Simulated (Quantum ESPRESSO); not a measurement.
## E(M) of HoHg

Wanted: E(M) for HoHg from a parallel start.

Calculated with Quantum ESPRESSO 7.5; PBE; plane waves with SSSP 1.3 efficiency PBE potentials, no spin-orbit coupling.

**1. The starting structure**

Symmetry: Pm-3m, No. 221, cubic system. The conventional cell has a = 3.646 Å, b = 3.646 Å, c = 3.646 Å, α = 90.00°, β = 90.00°, γ = 90.00°. Nearest to Ho lie 8 Hg at 3.16 Å. Nearest to Hg lie 8 Ho at 3.16 Å. Farther neighbours are not listed.

Coordinates:

```
CELL_PARAMETERS angstrom
3.64600 0.00000 0.00000
0.00000 3.64600 0.00000
0.00000 0.00000 3.64600
ATOMIC_POSITIONS crystal
Ho 0.50000 0.50000 0.50000
Hg 0.00000 0.00000 0.00000
```

The cell comes from the Crystallography Open Database.

**2. The free run**

ASE passes magmoms on as starting_magnetization. pw.x reads values of 1 or more as Bohr magnetons; where all are smaller, it reads them as fractions of the valence charge.

pw.py

```python
from ase import Atoms
from ase.calculators.espresso import Espresso, EspressoProfile

atoms = Atoms(['Ho', 'Hg'],
    cell=[[3.646, 0.0, 0.0],
         [0.0, 3.646, 0.0],
         [0.0, 0.0, 3.646]],
    scaled_positions=[[0.5, 0.5, 0.5],
         [0.0, 0.0, 0.0]],
    pbc=True,
    magmoms=[4.0, 0.0])
input_data = {
    'control': {'calculation': 'scf', 'prefix': 'pwscf', 'outdir': './tmp', 'disk_io': 'nowf'},
    'system': {'ecutwfc': 60.0, 'ecutrho': 400.0, 'nbnd': 30, 'occupations': 'smearing', 'smearing': 'fd', 'degauss': 0.00367493, 'nspin': 2},
    'electrons': {'conv_thr': 4e-09, 'electron_maxstep': 150, 'mixing_beta': 0.3},
}
atoms.calc = Espresso(
    profile=EspressoProfile(command='mpirun -n 2 pw.x -nk 2', pseudo_dir='pseudo'),
    pseudopotentials={'Ho': 'Ho.paw.z_21.atompaw.wentzcovitch.v1.2.upf', 'Hg': 'Hg_ONCV_PBE-1.0.oncvpsp.upf'},
    input_data=input_data,
    kpts=(8, 8, 8),
    koffset=(0, 0, 0))
atoms.get_potential_energy()
energy = atoms.calc.results['free_energy']
print(f'free energy: {energy:.6f} eV')
print('site moments (muB):', atoms.get_magnetic_moments().round(3))
```

espresso.pwi

```
&CONTROL
   calculation      = 'scf'
   outdir           = './tmp'
   prefix           = 'pwscf'
   disk_io          = 'nowf'
   pseudo_dir       = 'pseudo'
/
&SYSTEM
   nbnd             = 30
   ecutwfc          = 60.0
   ecutrho          = 400.0
   occupations      = 'smearing'
   degauss          = 0.00367493
   smearing         = 'fd'
   nspin            = 2
   starting_magnetization(1) = 4.0
   starting_magnetization(2) = 0.0
   ntyp             = 2
   nat              = 2
   ibrav            = 0
/
&ELECTRONS
   electron_maxstep = 150
   conv_thr         = 4e-09
   mixing_beta      = 0.3
/
&IONS
/
&CELL
/
&FCP
/
&RISM
/
ATOMIC_SPECIES
Ho  164.93033 Ho.paw.z_21.atompaw.wentzcovitch.v1.2.upf
Hg  200.592 Hg_ONCV_PBE-1.0.oncvpsp.upf

K_POINTS automatic
8 8 8  0 0 0

CELL_PARAMETERS angstrom
3.64600000000000 0.00000000000000 0.00000000000000
0.00000000000000 3.64600000000000 0.00000000000000
0.00000000000000 0.00000000000000 3.64600000000000

ATOMIC_POSITIONS angstrom
Ho  1.8230000000 1.8230000000 1.8230000000  
Hg  0.0000000000 0.0000000000 0.0000000000
```

On the command line:

```sh
> OMP_NUM_THREADS=1 python3 pw.py > pw.log
```

What it wrote:

```text
free energy: -15508.123452 eV
site moments (muB): [ 3.506 -0.   ]

--- espresso.pwo ---
Program PWSCF v.7.5 starts

Warning: card &CELL ignored
Warning: card &FCP ignored
Warning: card &RISM ignored

     file Ho.paw.z_21.atompaw.wentzcovitch.v1.2.upf: wavefunction(s)  6S 0P 5D 0D 4F 0F renormalized
     Message from routine setup:
     using ibrav=0 with symmetry is DISCOURAGED, use correct ibrav instead

     K-points division:     npool     =       2
     Subspace diagonalization in iterative solution of the eigenvalue problem:

     G-vector sticks info
     --------------------
     sticks:   dense  smooth     PW     G-vecs:    dense   smooth      PW
     Sum        1489     889    277                43867    20377    3407

     Using Slab Decomposition

     bravais-lattice index     =            0
     lattice parameter (alat)  =       6.8899  a.u.
     unit-cell volume          =     327.0744 (a.u.)^3
     number of atoms/cell      =            2
     number of atomic types    =            2
     number of electrons       =        41.00
     number of Kohn-Sham states=           30
     kinetic-energy cutoff     =      60.0000  Ry
     charge density cutoff     =     400.0000  Ry
     scf convergence threshold =      4.0E-09
     mixing beta               =       0.3000
     number of iterations used =            8  plain     mixing
     Exchange-correlation= PBE
                           (   1   4   3   4   0   0   0)

     celldm(1)=   6.889941  celldm(2)=   0.000000  celldm(3)=   0.000000
     celldm(4)=   0.000000  celldm(5)=   0.000000  celldm(6)=   0.000000

     crystal axes: (cart. coord. in units of alat)
               a(1) = (   1.000000   0.000000   0.000000 )
               a(2) = (   0.000000   1.000000   0.000000 )
               a(3) = (   0.000000   0.000000   1.000000 )

     reciprocal axes: (cart. coord. in units 2 pi/alat)
               b(1) = (  1.000000  0.000000  0.000000 )
               b(2) = (  0.000000  1.000000  0.000000 )
               b(3) = (  0.000000  0.000000  1.000000 )

     PseudoPot. # 1 for Ho read from file:
     Ho.paw.z_21.atompaw.wentzcovitch.v1.2.upf
     Pseudo is Projector augmented-wave + core cor, Zval = 21.0
     Generated using ATOMPAW code
     Shape of augmentation charge: BESSEL
     Using radial grid of 1114 points,  8 beta functions with:
                l(1) =   0
                l(2) =   0
                l(3) =   1
                l(4) =   1
                l(5) =   2
                l(6) =   2
                l(7) =   3
                l(8) =   3
     Q(r) pseudized with 0 coefficients

     PseudoPot. # 2 for Hg read from file:
     Hg_ONCV_PBE-1.0.oncvpsp.upf
     Pseudo is Norm-conserving, Zval = 20.0
     Generated using ONCVPSP code by D. R. Hamann
     Using radial grid of 1262 points,  8 beta functions with:
                l(1) =   0
                l(2) =   0
                l(3) =   1
                l(4) =   1
                l(5) =   2
                l(6) =   2
                l(7) =   3
                l(8) =   3

     atomic species   valence    mass     pseudopotential
     Ho               21.00   164.93033     Ho( 1.00)
     Hg               20.00   200.59200     Hg( 1.00)

     Starting magnetic structure
     atomic species   magnetization
     Ho              0.190
     Hg              0.000

     48 Sym. Ops., with inversion, found

   Cartesian axes

     site n.     atom                  positions (alat units)
         1        Ho     tau(   1) = (   0.5000000   0.5000000   0.5000000  )
         2        Hg     tau(   2) = (   0.0000000   0.0000000   0.0000000  )

     number of k points=    35  Fermi-Dirac smearing, width (Ry)=  0.0037
                       cart. coord. in units 2pi/alat
        k(    1) = (   0.0000000   0.0000000   0.0000000), wk =   0.0019531
        k(    2) = (   0.0000000   0.0000000   0.1250000), wk =   0.0117188
        k(    3) = (   0.0000000   0.0000000   0.2500000), wk =   0.0117188
        k(    4) = (   0.0000000   0.0000000   0.3750000), wk =   0.0117188
        k(    5) = (   0.0000000   0.0000000  -0.5000000), wk =   0.0058594
        [... 30 further k-points ...]

     Dense  grid:    43867 G-vectors     FFT dimensions: (  45,  45,  45)

     Smooth grid:    20377 G-vectors     FFT dimensions: (  36,  36,  36)

     Generating pointlists ...
     new r_m :   0.3572 (alat units)  2.4613 (a.u.) for type    1
     new r_m :   0.3572 (alat units)  2.4613 (a.u.) for type    2

     Initial potential from superposition of free atoms

     starting charge      40.9956, renormalised to      41.0000
     Starting wfcs are   42 randomized atomic wfcs
     Checking if some PAW data can be deallocated...

     Self-consistent Calculation

     iteration #  1     ecut=    60.00 Ry     beta= 0.30
     Davidson diagonalization with overlap
     ethr =  1.00E-02,  avg # of iterations =  5.8

     total energy              =   -1136.94554600 Ry
     estimated scf accuracy    <       4.54228889 Ry

     total magnetization       =     1.08 Bohr mag/cell
     absolute magnetization    =     1.16 Bohr mag/cell

     iteration #  2     ecut=    60.00 Ry     beta= 0.30
     Davidson diagonalization with overlap
     ethr =  1.00E-02,  avg # of iterations =  2.8

     total energy              =   -1136.18236883 Ry
     estimated scf accuracy    <      61.80017848 Ry

     total magnetization       =     0.51 Bohr mag/cell
     absolute magnetization    =     0.54 Bohr mag/cell

     iteration #  3     ecut=    60.00 Ry     beta= 0.30
     Davidson diagonalization with overlap
     ethr =  1.00E-02,  avg # of iterations =  2.8

     total energy              =   -1139.72307674 Ry
     estimated scf accuracy    <       0.24478365 Ry

     total magnetization       =     3.96 Bohr mag/cell
     absolute magnetization    =     3.97 Bohr mag/cell

     [... further iterations left out ...]

     iteration # 12     ecut=    60.00 Ry     beta= 0.30
     Davidson diagonalization with overlap
     ethr =  9.42E-09,  avg # of iterations =  1.7

     total energy              =   -1139.82614979 Ry
     estimated scf accuracy    <       0.00000014 Ry

     total magnetization       =     3.54 Bohr mag/cell
     absolute magnetization    =     3.55 Bohr mag/cell

     iteration # 13     ecut=    60.00 Ry     beta= 0.30
     Davidson diagonalization with overlap
     ethr =  3.39E-10,  avg # of iterations =  4.0

     total energy              =   -1139.82614989 Ry
     estimated scf accuracy    <       0.00000002 Ry

     total magnetization       =     3.54 Bohr mag/cell
     absolute magnetization    =     3.55 Bohr mag/cell

     iteration # 14     ecut=    60.00 Ry     beta= 0.30
     Davidson diagonalization with overlap
     ethr =  5.09E-11,  avg # of iterations =  2.3

     total energy              =   -1139.82614990 Ry
     estimated scf accuracy    <          4.3E-09 Ry

     total magnetization       =     3.54 Bohr mag/cell
     absolute magnetization    =     3.55 Bohr mag/cell

     iteration # 15     ecut=    60.00 Ry     beta= 0.30
     Davidson diagonalization with overlap
     ethr =  1.06E-11,  avg # of iterations =  2.1

     Magnetic moment per site  (integrated on atomic sphere of radius R)
     atom   1 (R=0.357)  charge= 19.0526  magn=  3.5062
     atom   2 (R=0.357)  charge= 18.9078  magn= -0.0004

     End of self-consistent calculation

     [... lines left out ...]
     the Fermi energy is    16.1903 ev

!    total energy              =   -1139.82614990 Ry
     estimated scf accuracy    <          3.9E-09 Ry
     smearing contrib. (-TS)   =      -0.00451107 Ry
     internal energy E=F+TS    =   -1139.82163883 Ry

     The total energy is F=E-TS. E is the sum of the following terms:
     one-electron contribution =    -328.93626808 Ry
     hartree contribution      =     176.13105592 Ry
     xc contribution           =     -58.10364591 Ry
     ewald contribution        =    -444.09570344 Ry
     one-center paw contrib.   =    -484.81707732 Ry

     total magnetization       =     3.54 Bohr mag/cell
     absolute magnetization    =     3.55 Bohr mag/cell

     convergence has been achieved in  15 iterations

=------------------------------------------------------------------------------=
   JOB DONE.
=------------------------------------------------------------------------------=
```

It took 74 s on 2 MPI ranks of Arm Neoverse V2, shared host; peak memory 0.7 GiB.

Spin moment in the atom's sphere by atom:

```tsv
atom	spin moment in the atom's sphere (μB)
Ho1	3.51
Hg2	0.00
```

This step gave:

```yaml
smearing_term_ts: 0.06138 eV
magnetization: 3.539 μB
absolute_magnetization: 3.551 μB
final_state: ferromagnetic
```

**3. Moment fixed at 0 μB**

The two spin channels are filled to separate Fermi energies, so that the total moment meets the target. Half of the up one less the down one is the slope dE/dM.

Changes to pw.py since step 2:

```diff
@@ -10,6 +10,6 @@
     pbc=True,
-    magmoms=[4.0, 0.0])
+    magmoms=[0.2, 0.0])
 input_data = {
     'control': {'calculation': 'scf', 'prefix': 'pwscf', 'outdir': './tmp', 'disk_io': 'nowf'},
-    'system': {'ecutwfc': 60.0, 'ecutrho': 400.0, 'nbnd': 30, 'occupations': 'smearing', 'smearing': 'fd', 'degauss': 0.00367493, 'nspin': 2},
+    'system': {'ecutwfc': 60.0, 'ecutrho': 400.0, 'nbnd': 31, 'occupations': 'smearing', 'smearing': 'fd', 'degauss': 0.00367493, 'nspin': 2, 'tot_magnetization': 0.0},
     'electrons': {'conv_thr': 4e-09, 'electron_maxstep': 150, 'mixing_beta': 0.3},
```

Changes to espresso.pwi since step 2:

```diff
@@ -8,3 +8,4 @@
 &SYSTEM
-   nbnd             = 30
+   nbnd             = 31
+   tot_magnetization = 0.0
    ecutwfc          = 60.0
@@ -15,3 +16,3 @@
    nspin            = 2
-   starting_magnetization(1) = 4.0
+   starting_magnetization(1) = 0.2
    starting_magnetization(2) = 0.0
```

On the command line:

```sh
> OMP_NUM_THREADS=1 python3 pw.py > pw.log
```

What it wrote:

```text
     [... lines left out ...]
free energy: -15506.188181 eV
site moments (muB): [ 0.167 -0.051]
--- espresso.pwo ---
Program PWSCF v.7.5 starts
     [... lines left out ...]
     number of atoms/cell      =            2
     [... lines left out ...]
     number of electrons       =        41.00 (up:  20.50, down:  20.50)
     number of Kohn-Sham states=           31
     kinetic-energy cutoff     =      60.0000  Ry
     charge density cutoff     =     400.0000  Ry
     scf convergence threshold =      4.0E-09
     [... lines left out ...]
     48 Sym. Ops., with inversion, found
     [... lines left out ...]
     number of k points=    35  Fermi-Dirac smearing, width (Ry)=  0.0037
     [... lines left out ...]
     iteration # 19     ecut=    60.00 Ry     beta= 0.30
     [... lines left out ...]
     Magnetic moment per site  (integrated on atomic sphere of radius R)
     atom   1 (R=0.357)  charge= 19.1041  magn=  0.1674
     atom   2 (R=0.357)  charge= 18.8996  magn= -0.0513
     [... lines left out ...]
     the spin up/dw Fermi energies are    16.0537   16.2877 ev
!    total energy              =   -1139.68391006 Ry
     estimated scf accuracy    <          6.0E-10 Ry
     smearing contrib. (-TS)   =      -0.01185435 Ry
     [... lines left out ...]
     total magnetization       =     0.00 Bohr mag/cell
     absolute magnetization    =     0.61 Bohr mag/cell
     convergence has been achieved in  19 iterations
```

Run time: 95 s. Hardware: 2 MPI ranks; peak memory 0.69 GiB; 3.1 min of CPU time.

This step gave:

```
magnetization                                 : 0 μB
absolute magnetization                        : 0.61 μB
half the difference of the two Fermi energies : -117 meV
largest moment                                : 0.1674 μB
```

**4. Moment fixed at 0.796 μB**

Changes to pw.py since step 3:

```diff
@@ -10,6 +10,6 @@
     pbc=True,
-    magmoms=[0.2, 0.0])
+    magmoms=[0.796, 0.0])
 input_data = {
     'control': {'calculation': 'scf', 'prefix': 'pwscf', 'outdir': './tmp', 'disk_io': 'nowf'},
-    'system': {'ecutwfc': 60.0, 'ecutrho': 400.0, 'nbnd': 31, 'occupations': 'smearing', 'smearing': 'fd', 'degauss': 0.00367493, 'nspin': 2, 'tot_magnetization': 0.0},
+    'system': {'ecutwfc': 60.0, 'ecutrho': 400.0, 'nbnd': 31, 'occupations': 'smearing', 'smearing': 'fd', 'degauss': 0.00367493, 'nspin': 2, 'tot_magnetization': 0.796},
     'electrons': {'conv_thr': 4e-09, 'electron_maxstep': 150, 'mixing_beta': 0.3},
```

On the command line:

```sh
> OMP_NUM_THREADS=1 python3 pw.py > pw.log
```

What it wrote:

```text
     [... lines left out ...]
free energy: -15506.546162 eV
site moments (muB): [ 1.942 -0.318]
--- espresso.pwo ---
Program PWSCF v.7.5 starts
     [... lines left out ...]
     number of atoms/cell      =            2
     [... lines left out ...]
     number of electrons       =        41.00 (up:  20.90, down:  20.10)
     number of Kohn-Sham states=           31
     kinetic-energy cutoff     =      60.0000  Ry
     charge density cutoff     =     400.0000  Ry
     scf convergence threshold =      4.0E-09
     [... lines left out ...]
     48 Sym. Ops., with inversion, found
     [... lines left out ...]
     number of k points=    35  Fermi-Dirac smearing, width (Ry)=  0.0037
     [... lines left out ...]
     iteration # 19     ecut=    60.00 Ry     beta= 0.30
     [... lines left out ...]
     Magnetic moment per site  (integrated on atomic sphere of radius R)
     atom   1 (R=0.357)  charge= 19.1312  magn=  1.9423
     atom   2 (R=0.357)  charge= 18.8807  magn= -0.3185
     [... lines left out ...]
     the spin up/dw Fermi energies are    15.2342   17.0485 ev
!    total energy              =   -1139.71022115 Ry
     estimated scf accuracy    <          1.5E-09 Ry
     smearing contrib. (-TS)   =      -0.00608439 Ry
     [... lines left out ...]
     total magnetization       =     0.80 Bohr mag/cell
     absolute magnetization    =     3.66 Bohr mag/cell
     convergence has been achieved in  19 iterations
```

Wall time 91 s (2 MPI ranks); peak memory 0.69 GiB.

Spin moment in the atom's sphere by atom:

```tsv
atom	spin moment in the atom's sphere (μB)
Ho1	1.94
Hg2	-0.32
```

Numbers from this step:

- magnetization: 0.796 μB
- absolute magnetization: 3.659 μB
- half the difference of the two Fermi energies: -907.1 meV

**5. Moment fixed at 1.593 μB**

Changes to pw.py since step 4:

```diff
@@ -10,6 +10,6 @@
     pbc=True,
-    magmoms=[0.796, 0.0])
+    magmoms=[1.593, 0.0])
 input_data = {
     'control': {'calculation': 'scf', 'prefix': 'pwscf', 'outdir': './tmp', 'disk_io': 'nowf'},
-    'system': {'ecutwfc': 60.0, 'ecutrho': 400.0, 'nbnd': 31, 'occupations': 'smearing', 'smearing': 'fd', 'degauss': 0.00367493, 'nspin': 2, 'tot_magnetization': 0.796},
+    'system': {'ecutwfc': 60.0, 'ecutrho': 400.0, 'nbnd': 31, 'occupations': 'smearing', 'smearing': 'fd', 'degauss': 0.00367493, 'nspin': 2, 'tot_magnetization': 1.593},
     'electrons': {'conv_thr': 4e-09, 'electron_maxstep': 150, 'mixing_beta': 0.3},
```

On the command line:

```sh
> OMP_NUM_THREADS=1 python3 pw.py > pw.log
```

What it wrote:

```text
     [... lines left out ...]
free energy: -15507.208578 eV
site moments (muB): [ 2.5  -0.27]
--- espresso.pwo ---
Program PWSCF v.7.5 starts
     [... lines left out ...]
     number of atoms/cell      =            2
     [... lines left out ...]
     number of electrons       =        41.00 (up:  21.30, down:  19.70)
     number of Kohn-Sham states=           31
     kinetic-energy cutoff     =      60.0000  Ry
     charge density cutoff     =     400.0000  Ry
     scf convergence threshold =      4.0E-09
     [... lines left out ...]
     48 Sym. Ops., with inversion, found
     [... lines left out ...]
     number of k points=    35  Fermi-Dirac smearing, width (Ry)=  0.0037
     [... lines left out ...]
     iteration # 16     ecut=    60.00 Ry     beta= 0.30
     [... lines left out ...]
     Magnetic moment per site  (integrated on atomic sphere of radius R)
     atom   1 (R=0.357)  charge= 19.1228  magn=  2.5005
     atom   2 (R=0.357)  charge= 18.8942  magn= -0.2699
     [... lines left out ...]
     the spin up/dw Fermi energies are    15.3865   16.8623 ev
!    total energy              =   -1139.75890788 Ry
     estimated scf accuracy    <          1.0E-09 Ry
     smearing contrib. (-TS)   =      -0.00381739 Ry
     [... lines left out ...]
     total magnetization       =     1.59 Bohr mag/cell
     absolute magnetization    =     3.75 Bohr mag/cell
     convergence has been achieved in  16 iterations
```

Wall time 83 s (2 MPI ranks); peak memory 0.69 GiB; 2.8 min of CPU time.

This step gave:

```
magnetization                                 : 1.593 μB
absolute magnetization                        : 3.752 μB
half the difference of the two Fermi energies : -737.9 meV
largest moment                                : 2.500 μB
```

**6. The curve**

The runs not shown differ in the target, the start and the number of states alone. The point at 3.54 μB is the free run, entered with slope zero.

The energy over the lowest by total spin moment:

```tsv
total spin moment (μB a cell)	energy over the lowest (meV a cell)
0.00	1935
0.80	1577
1.59	915
2.39	343
3.19	32.3
3.54	0
3.98	64.7
4.78	403
```

dE/dM against total spin moment:

```tsv
total spin moment (μB a cell)	dE/dM (meV/μB)
0.00	-117
0.80	-907
1.59	-738
2.39	-599
3.19	-174
3.54	0
3.98	253
4.78	543
```

Largest site moment against total spin moment:

```tsv
total spin moment (μB a cell)	largest site moment (μB)
0.00	0.167
0.80	1.94
1.59	2.50
2.39	3.10
3.19	3.38
3.54	3.51
3.98	3.65
4.78	4.01
```

**7. Outcome**

```
moment of the free run                              : 3.54 μB a cell
energy at zero total moment, compensated            : 1935 meV a cell over the lowest
ΔE/ΔM² from the lowest point to 3.98 and to 3.19 μB : 330 and 257 meV/μB²
```

In words: At zero total moment the cell is still polarised: the largest site moment is 0.17 μB and the absolute magnetization 0.61 μB. The points show one minimum alone. The cell holds one seeded atom, so opposed orders, which may lie lower, cannot form in it. Open 4f shells have many stationary orbital fillings, so the state need not be the lowest, and spin-only moments miss the orbital part. Without a U the 4f states are treated as itinerant, which they seldom are.

[Logs and program files are shortened in this print: banners, set-up blocks, solver, clock and traceback lines can be left out without a mark of their own.]

[Logs are printed without paths, hosts, clocks, repeated set-up lines and the standing remarks that a program may print on its own settings, such as how far it seeks lower states.]

[Hosts, paths, dates, database ids (printed as entryN), source tags and the programs' standing remarks are cut or masked in the printed files.]

[Where a cell is said to come from a database of computed structures, the database is the Materials Project.]
